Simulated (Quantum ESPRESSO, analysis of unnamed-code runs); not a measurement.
Entries from a set of simulations; values are calculated unless marked as measured. Some values are withheld and marked by numbers in brackets.

**GaP (F-43m):H_i (+1), modes by finite differences (Quantum ESPRESSO)**

The cell holds 55 atoms: 27 Ga, 27 P and 1 H. Cell: a = 11.657 Å, b = 11.657 Å, c = 11.657 Å, α = 60.0°, β = 60.0°, γ = 60.0°. It derives from GaP. Nearest the centre at fractional (0.625, 0.625, 0.292): H55 at 0.21 Å, P26 at 1.62 Å, Ga51 at 1.76 Å, P32 at 3.04 Å, P28 at 3.04 Å, P44 at 3.04 Å, Ga45 at 3.11 Å, Ga49 at 3.12 Å. The cell carries charge +1.

* method: Quantum ESPRESSO plane-wave DFT, PBE, GBRV 1.5 PBE potentials; relaxation of all atoms of a defect supercell at fixed charge in a uniform background (and 2 further levels or steps)
* program: Quantum ESPRESSO 7.5 and analysis of the unnamed code runs 0.2.0
* settings of one run: cutoff 612.256 eV, 332 bands, valence P: 5.0, H: 1.0, Ga: 19.0 e, potential kinds P: us, H: us, Ga: us
* cost: 37 runs, 77 min in all on 8 MPI ranks of Arm Neoverse V1, shared host (the runs of this entry)
* notes: The program’s warnings: SCF correction compared to forces is large. Limits: harmonic modes at zero temperature, one cell at the zone centre, and PBE’s own bond lengths, which move frequencies by a few per cent; hydrogen in a bridge or a short hydrogen bond is strongly anharmonic, and modes on the outer displaced atoms depend on the cut.
* atoms displaced: 6
* highest modes: 2408, 430, 428, 304 cm⁻¹
* highest mode lies on: [1]

Fill in the bracketed values.

[1] highest mode lies on (H_i (bond centre, by P)): H55, share 0.97. The highest mode lies at 2408 cm⁻¹, with a share of 0.97 on H55.

[Hosts, paths, dates, database ids (printed as entryN), source tags and the programs' standing remarks are cut or masked in the printed files.]
